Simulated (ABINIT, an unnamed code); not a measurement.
# SrTaNO2 (Pmm2): changed settings of a GW run in ABINIT

A base run on SrTaNO2 (Pmm2), then changed inputs.

Method: LDA and many-body steps on it, plane waves, in ABINIT 10.8.3.

Report form: the programs' logs are mostly left out.

### 1. Starting point

The structure is orthorhombic, space group Pmm2 (No. 25). Conventional cell: a = 4.055 Å, b = 4.098 Å, c = 4.076 Å, α = 90.00°, β = 90.00°, γ = 90.00°. Nearest to Sr lie 4 N at 2.81 to 2.94 Å and 8 O at 2.88 to 2.89 Å. Nearest to Ta lie 4 O at 1.98 to 2.09 Å and 2 N at 2.05 Å. N has 2 Ta at 2.05 Å and 4 Sr at 2.81 to 2.94 Å nearest. Nearest to O lie 2 Ta at 2.03 Å and 4 Sr at 2.89 Å. Nearest to O lie 2 Ta at 1.98 to 2.09 Å and 4 Sr at 2.88 Å. Farther neighbours and most contacts between anions are not listed.

The cell and positions are those that the Materials Project relaxed with its own functionals (PBE, PBE+U or r2SCAN), kept fixed. Spin-orbit coupling is left out unless a step names it.

### 2. Screening, 2×2×2 mesh, 64 bands, screening to 114.3 eV

This step: ABINIT 10.8.3; RPA screening on LDA, plane waves, norm-conserving pseudopotentials.

The RPA dielectric matrix is built and inverted for each q.

The input, run.abi:

```
acell 3*1.0 Angstrom
rprim 
  4.055456000000 0.000000000000 0.000000000000
  0.000000000000 4.097852000000 0.000000000000
  0.000000000000 0.000000000000 4.075672000000
ntypat 4
znucl 38 73 7 8
natom 5
typat 1 2 3 4 4
xred 
  0.000000000000 0.000000000000 0.004458000000
  0.500000000000 0.500000000000 0.511321000000
  0.500000000000 0.000000000000 0.481143000000
  0.000000000000 0.500000000000 0.504843000000
  0.500000000000 0.500000000000 0.998236000000
pp_dirpath "pseudos"
pseudos "Sr.upf, Ta.upf, N.upf, O.upf"
ecut 36
ngkpt 2 2 2
nshiftk 1
shiftk 0 0 0
kptopt 1
chksymbreak 0
istwfk *1
occopt 1
irdwfk 1
optdriver 3
nband 64
ecuteps 4.2
inclvkb 2
awtr 1
symchi 1
indata_prefix "in"
outdata_prefix "out"
tmpdata_prefix "tmp"
```

The run is started by

```
$ OMP_NUM_THREADS=1 mpirun -n 4 abinit run.abi > log
```

Run time: 13 s. Hardware: 4 MPI ranks of Arm Neoverse V2, shared host; peak memory 0.81 GiB.

This step gave:

| Property | Result |
| --- | --- |
| ε∞ with local fields, on this mesh, along the program's q direction | 24.37 |
| the same without local fields | 27.73 |
| plasma frequency | 28.54 eV |
| plane waves in the screening matrix | 179 |

Local fields lower ε∞ by 12 %. On a Γ-centred mesh this coarse the value itself is usually too large, while a short band sum pulls it down.

### 3. Base

The self-energy is evaluated for the states that the input lists, and the levels follow from it, in one-shot runs by the linearised quasiparticle equation.

This step: G0W0 on LDA, plane waves, norm-conserving pseudopotentials.

run.abi, as its differences from that of step 2:

```diff
@@ -26,8 +26,17 @@
 irdwfk 1
-optdriver 3
+optdriver 4
 nband 64
+gwcalctyp 0
+ecutsigx 36
+symsigma 1
+nkptgw 2
+kptgw 
+  0.0000000000 0.0000000000 0.5000000000
+  0.0000000000 0.0000000000 0.0000000000
+bdgw 
+  19 22
+  19 22
 ecuteps 4.2
-inclvkb 2
-awtr 1
-symchi 1
+irdscr 1
+ppmodel 1
 indata_prefix "in"
```

It took 5.1 s on 4 MPI ranks; peak memory 0.5 GiB; 20 s of CPU time.

Numbers from this step:

| Quantity | Value |
| --- | --- |
| G0W0 gap on the points computed | 1.629 eV |
| starting gap on the mesh | 0.7105 eV |
| k of the valence top | 0, 0, 0.5 |
| k of the conduction bottom | 0, 0, 0 |
| Z at the valence top | 0.773 |
| Z at the conduction bottom | 0.813 |
| least direct G0W0 gap on the computed points | 1.755 eV |

The gap on the mesh goes from 0.71 eV to 1.63 eV, a correction of +0.92 eV.

### 4. Scissors in G

run.abi, as its differences from that of step 3:

```diff
@@ -41,2 +41,3 @@
 ppmodel 1
+mbpt_sciss 1.0 eV
 indata_prefix "in"
```

It took 5.2 s on 4 MPI ranks; peak memory 0.29 GiB.

This step gave:

```yaml
g0w0_gap_on_the_points_computed: 1.755 eV
starting_gap_on_the_mesh: 0.7105 eV
k_of_the_valence_top: 0, 0, 0.5
k_of_the_conduction_bottom: 0, 0, 0
z_at_the_valence_top: 0.775
z_at_the_conduction_bottom: 0.814
least_direct_g0w0_gap_on_the_computed_points: 1.878 eV
```

### 5. Screening cutoff above the file's

run.abi, as its differences from that of step 4:

```diff
@@ -38,6 +38,5 @@
   19 22
-ecuteps 4.2
+ecuteps 16.8
 irdscr 1
 ppmodel 1
-mbpt_sciss 1.0 eV
 indata_prefix "in"
```

Elapsed: 5.2 s, on 4 MPI ranks; peak memory 0.31 GiB.

The run ended normally, though the input holds a fault or crude settings.

The fault put into this input: screening cutoff above the file's. It printed a gap of 1.63 eV, the value of the sound run: the program fell back on what its files hold, so an unchanged gap is no proof of convergence.

### 6. Side by side

Times are wall times on 4 MPI ranks of Arm Neoverse V2, shared host, good to a factor of about two. A run's time includes the screening step that it read.

| run | mesh | bands | screening cutoff (eV) | DFT gap (eV) | gap on the mesh (eV) | direct (eV) | ε∞ used | time |
| --- | --- | --- | --- | --- | --- | --- | --- | --- |
| base | 2×2×2 | 64 | 114.3 | 0.710 | 1.629 | 1.755 | 24.37 | 18 s |
| scissors in G | 2×2×2 | 64 | 114.3 | 0.710 | 1.755 | 1.878 | 24.37 | 18 s |

### 7. Outcome

```
base          : 1.629 eV
scissors in G : 1.755 eV
known limits  : not at the basis limit; no spin-orbit coupling; coarse k mesh
```

Scissors in G: +0.126 eV against base (keys changed: mbpt_sciss). Bands and cutoff are finite, so the gap is not at the basis limit. The miss can reach some tenths of an eV and take either sign; the mesh is an error of its own. In the G0W0 runs levels were corrected at 2 k points alone, so a gap called «on the mesh» is the least over those, and an edge elsewhere would be missed. The 2×2×2 mesh is coarse for this cell, which bears on the long-range parts of exchange and screening. The many-body steps are scalar-relativistic: spin-orbit coupling is not in them.

[Paths, hosts, dates, memory and timing lines, banners, echoed tables and standing remarks are left out of the program output.]

[Logs are printed without paths, hosts, clocks, repeated set-up lines and the standing remarks that a program may print on its own settings, such as how far it seeks lower states.]

[Runs of the session that timed out or met a known fault of the program may be left out.]

[Hosts, paths, dates, database ids (printed as entryN), source tags and the programs' standing remarks are cut or masked in the printed files.]

[G0W0 gaps are taken among the corrected bands and points alone; a level outside them can change the order at an edge.]

[Where the unnamed code stands beside ABINIT at settings called matched, ABINIT's density can come from a denser mesh and the files from another edition; pairs whose starting gaps differed by over 0.03 eV were left out, so agreement reads better than it is.]
